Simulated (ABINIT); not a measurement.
# RbH (Fm-3m): G0W0 in ABINIT against the wavefunction cutoff in GW, part 2 of 2

How does the gap of RbH (Fm-3m) converge in the wavefunction cutoff in GW?

ABINIT 10.8.3; LDA and many-body steps on it, plane waves. Known limits of the many-body steps: not at the basis limit; no spin-orbit coupling.

So far. Step 2 (Screening, 4×4×4 mesh, 36 bands, screening to 106.1 eV): Local fields lower ε∞ by 13 %. Step 5 (15.5 Ha): The gap on the mesh goes from 2.54 eV to 4.95 eV, a correction of +2.41 eV.

The database entry behind the starting cell differs from later determinations by our own check (0.1 to 0.3 % short, probably kX units), so it need not match the best structure at ambient conditions.

**6. Screening, 4×4×4 mesh, 36 bands, screening to 106.1 eV**

This step: RPA screening on LDA, plane waves, norm-conserving pseudopotentials.

Input file run.abi:

```
acell 3*1.0 Angstrom
rprim 
  0.000000000000 3.018500000000 3.018500000000
  3.018500000000 0.000000000000 3.018500000000
  3.018500000000 3.018500000000 0.000000000000
ntypat 2
znucl 37 1
natom 2
typat 1 2
xred 
  0.000000000000 0.000000000000 0.000000000000
  0.500000000000 0.500000000000 0.500000000000
pp_dirpath "pseudos"
pseudos "Rb.upf, H.upf"
ecut 31
ngkpt 4 4 4
nshiftk 1
shiftk 0 0 0
kptopt 1
chksymbreak 0
istwfk *1
occopt 1
irdwfk 1
optdriver 3
nband 36
ecuteps 3.9
inclvkb 2
awtr 1
symchi 1
ecutwfn 23.2
indata_prefix "in"
outdata_prefix "out"
tmpdata_prefix "tmp"
```

Run with:

```console
OMP_NUM_THREADS=1 mpirun -n 4 abinit run.abi > log
```

What it wrote:

```text
.Version 10.8.3 of ABINIT. v10.8.2 released Aug 2026.

 Symmetries : space group Fm -3 m (#225); Bravais cF (face-center cubic)
[... echo of the input left out ...]
== DATASET  1 ==================================================================
-   mpi_nproc: 4, omp_nthreads: 1 (-1 if OMP is not activated)

--- !DatasetInfo
iteration_state: {dtset: 1, }
dimensions: {natom: 2, nkpt: 8, mband: 36, nsppol: 1, nspinor: 1, nspden: 1, mpw: 2006, }
cutoff_energies: {ecut:  23.2, pawecutdg:  -1.0, }
[...]
--------------------------------------------------------------------------------
[... chi0 elements left out ...]
 For q-point:  0.000010 0.000020 0.000030
  dielectric constant =   2.8983
  dielectric constant without local fields =   3.3165

  Average fulfillment of the sum rule on Im[epsilon] for q-point    1 :     63.65  [%]
[... wings left out ...]
  q-point number  2        q = ( 0.250000, 0.000000, 0.000000) [r.l.u.]
--------------------------------------------------------------------------------
[... chi0 elements left out ...]
  Average fulfillment of the sum rule on Im[epsilon] for q-point    2 :     84.75  [%]

 [... 6 further q-points ...]
```

Wall time 3.1 s (4 MPI ranks of Arm Neoverse V2, shared host); peak memory 0.4 GiB; 12 s of CPU time.

This step gave:

```yaml
eps_infinity_with_local_fields_on_this_mesh_along_the_program_s_q_direction: 2.898
the_same_without_local_fields: 3.317
plasma_frequency: 15.83 eV
plane_waves_in_the_screening_matrix: 137
```

**7. 23.2 Ha**

This step: G0W0 on LDA, plane waves, norm-conserving pseudopotentials.

run.abi: that of step 6 with these lines changed.

```diff
@@ -23,8 +23,17 @@
 irdwfk 1
-optdriver 3
+optdriver 4
 nband 36
+gwcalctyp 0
+ecutsigx 23.2
+symsigma 1
+nkptgw 2
+kptgw 
+  0.5000000000 0.0000000000 0.0000000000
+  0.0000000000 0.0000000000 0.0000000000
+bdgw 
+  3 8
+  2 9
 ecuteps 3.9
-inclvkb 2
-awtr 1
-symchi 1
+irdscr 1
+ppmodel 1
 ecutwfn 23.2
```

What it wrote:

```text
.Version 10.8.3 of ABINIT. v10.8.2 released Aug 2026.

 Symmetries : space group Fm -3 m (#225); Bravais cF (face-center cubic)
[... echo of the input left out ...]
== DATASET  1 ==================================================================
-   mpi_nproc: 4, omp_nthreads: 1 (-1 if OMP is not activated)

--- !DatasetInfo
iteration_state: {dtset: 1, }
dimensions: {natom: 2, nkpt: 8, mband: 36, nsppol: 1, nspinor: 1, nspden: 1, mpw: 2006, }
cutoff_energies: {ecut:  23.2, pawecutdg:  -1.0, }
[...]
Band     E0 <VxcDFT>   SigX SigC(E0)      Z dSigC/dE  Sig(E)    E-E0       E
[...]
8   6.044  -8.470  -3.307  -3.064   0.823  -0.215  -6.742   1.728   7.772
        9   6.044  -8.470  -3.307  -3.064   0.823  -0.215  -6.742   1.728   7.772

== END DATASET(S) ==============================================================
================================================================================

 -outvars: echo values of variables after computation  --------
           etotal      0.0000000000E+00
            nband          36
             nkpt           8
          spgroup         225
 [... the other variables as echoed above ...]

 Calculation completed.
```

It took 3 s on 4 MPI ranks; peak memory 0.13 GiB; 12 s of CPU time.

This step gave:

```
G0W0 gap on the points computed              : 4.945 eV
starting gap on the mesh                     : 2.536 eV
k of the valence top                         : 0.5, 0, 0
k of the conduction bottom                   : 0.5, 0, 0
least direct G0W0 gap on the computed points : 4.945 eV
```

Against the run before, the gap moves by −0.001 eV.

**8. Screening, 4×4×4 mesh, 36 bands, screening to 106.1 eV**

This step: RPA screening on LDA, plane waves, norm-conserving pseudopotentials.

run.abi: that of step 7 with these lines changed.

```diff
@@ -23,18 +23,8 @@
 irdwfk 1
-optdriver 4
+optdriver 3
 nband 36
-gwcalctyp 0
-ecutsigx 23.2
-symsigma 1
-nkptgw 2
-kptgw 
-  0.5000000000 0.0000000000 0.0000000000
-  0.0000000000 0.0000000000 0.0000000000
-bdgw 
-  3 8
-  2 9
 ecuteps 3.9
-irdscr 1
-ppmodel 1
-ecutwfn 23.2
+inclvkb 2
+awtr 1
+symchi 1
 indata_prefix "in"
```

What it wrote:

```text
.Version 10.8.3 of ABINIT. v10.8.2 released Aug 2026.

 Symmetries : space group Fm -3 m (#225); Bravais cF (face-center cubic)
[... echo of the input left out ...]
== DATASET  1 ==================================================================
-   mpi_nproc: 4, omp_nthreads: 1 (-1 if OMP is not activated)

--- !DatasetInfo
iteration_state: {dtset: 1, }
dimensions: {natom: 2, nkpt: 8, mband: 36, nsppol: 1, nspinor: 1, nspden: 1, mpw: 3119, }
cutoff_energies: {ecut:  31.0, pawecutdg:  -1.0, }
[...]
--------------------------------------------------------------------------------
[... chi0 elements left out ...]
 For q-point:  0.000010 0.000020 0.000030
  dielectric constant =   2.8983
  dielectric constant without local fields =   3.3165

  Average fulfillment of the sum rule on Im[epsilon] for q-point    1 :     63.65  [%]
[... wings left out ...]
  q-point number  2        q = ( 0.250000, 0.000000, 0.000000) [r.l.u.]
--------------------------------------------------------------------------------
[... chi0 elements left out ...]
  Average fulfillment of the sum rule on Im[epsilon] for q-point    2 :     84.75  [%]

 [... 6 further q-points ...]
```

The job ended after 4 s (4 MPI ranks; peak memory 0.47 GiB; 16 s of CPU time).

This step gave:

```yaml
eps_infinity_with_local_fields_on_this_mesh_along_the_program_s_q_direction: 2.898
the_same_without_local_fields: 3.317
plasma_frequency: 15.83 eV
plane_waves_in_the_screening_matrix: 137
```

**9. 31 Ha**

This step: G0W0 on LDA, plane waves, norm-conserving pseudopotentials.

run.abi: that of step 8 with these lines changed.

```diff
@@ -23,8 +23,17 @@
 irdwfk 1
-optdriver 3
+optdriver 4
 nband 36
+gwcalctyp 0
+ecutsigx 31
+symsigma 1
+nkptgw 2
+kptgw 
+  0.5000000000 0.0000000000 0.0000000000
+  0.0000000000 0.0000000000 0.0000000000
+bdgw 
+  3 8
+  2 9
 ecuteps 3.9
-inclvkb 2
-awtr 1
-symchi 1
+irdscr 1
+ppmodel 1
 indata_prefix "in"
```

What it wrote:

```text
.Version 10.8.3 of ABINIT. v10.8.2 released Aug 2026.

 Symmetries : space group Fm -3 m (#225); Bravais cF (face-center cubic)
[... echo of the input left out ...]
== DATASET  1 ==================================================================
-   mpi_nproc: 4, omp_nthreads: 1 (-1 if OMP is not activated)

--- !DatasetInfo
iteration_state: {dtset: 1, }
dimensions: {natom: 2, nkpt: 8, mband: 36, nsppol: 1, nspinor: 1, nspden: 1, mpw: 3119, }
cutoff_energies: {ecut:  31.0, pawecutdg:  -1.0, }
[...]
Band     E0 <VxcDFT>   SigX SigC(E0)      Z dSigC/dE  Sig(E)    E-E0       E
[...]
8   6.044  -8.470  -3.307  -3.064   0.823  -0.215  -6.742   1.728   7.771
        9   6.044  -8.470  -3.307  -3.064   0.823  -0.215  -6.742   1.728   7.771

== END DATASET(S) ==============================================================
================================================================================

 -outvars: echo values of variables after computation  --------
           etotal      0.0000000000E+00
            nband          36
             nkpt           8
          spgroup         225
 [... the other variables as echoed above ...]

 Calculation completed.
```

The job ended after 3.4 s (4 MPI ranks; peak memory 0.5 GiB; 13 s of CPU time).

This step gave:

- G0W0 gap on the points computed: 4.944 eV
- starting gap on the mesh: 2.536 eV
- k of the valence top: 0.5, 0, 0
- k of the conduction bottom: 0.5, 0, 0
- least direct G0W0 gap on the computed points: 4.944 eV

Against the run before, the gap moves by −0.001 eV.

**10. Side by side**

Times are wall times on 4 MPI ranks of Arm Neoverse V2, shared host, good to a factor of about two. A run's time includes the screening step that it read.

| run | mesh | bands | screening cutoff (eV) | DFT gap (eV) | gap on the mesh (eV) | direct (eV) | ε∞ used | time |
| --- | --- | --- | --- | --- | --- | --- | --- | --- |
| 9.3 Ha | 4×4×4 | 36 | 106.1 | 2.536 | 4.949 | 4.949 | 2.89 | 5.2 s |
| 15.5 Ha | 4×4×4 | 36 | 106.1 | 2.536 | 4.946 | 4.946 | 2.90 | 6.2 s |
| 23.2 Ha | 4×4×4 | 36 | 106.1 | 2.536 | 4.945 | 4.945 | 2.90 | 6.2 s |
| 31 Ha | 4×4×4 | 36 | 106.1 | 2.536 | 4.944 | 4.944 | 2.90 | 7.3 s |

**11. Results**

| Quantity | Value |
| --- | --- |
| 9.3 Ha | 4.949 eV |
| 15.5 Ha | 4.946 eV |
| 23.2 Ha | 4.945 eV |
| 31 Ha | 4.944 eV |
| known limits | not at the basis limit; no spin-orbit coupling |

What this shows: The setting moved: wavefunction cutoff in GW. From 9.3 Ha to 31 Ha the gap moves by −0.005 eV. It holds to 0.03 eV from 9.3 Ha on. Bands and screening cutoff are coupled, so a series along one setting does not show full convergence. The exchange cutoff follows the wavefunction cutoff here. Bands and cutoff are finite, so the gap is not at the basis limit. The miss can reach some tenths of an eV and take either sign; the mesh is an error of its own. In the G0W0 runs levels were corrected at 2 k points alone, so a gap called «on the mesh» is the least over those, and an edge elsewhere would be missed. The many-body steps are scalar-relativistic: spin-orbit coupling is not in them.

[Paths, hosts, dates, memory and timing lines, banners, echoed tables and standing remarks are left out of the program output.]

[Logs are printed without paths, hosts, clocks, repeated set-up lines and the standing remarks that a program may print on its own settings, such as how far it seeks lower states.]

[Runs of the session that timed out or met a known fault of the program may be left out.]

[Hosts, paths, dates, database ids (printed as entryN), source tags and the programs' standing remarks are cut or masked in the printed files.]

[G0W0 gaps are taken among the corrected bands and points alone; a level outside them can change the order at an edge.]

[Where the unnamed code stands beside ABINIT at settings called matched, ABINIT's density can come from a denser mesh and the files from another edition; pairs whose starting gaps differed by over 0.03 eV were left out, so agreement reads better than it is.]
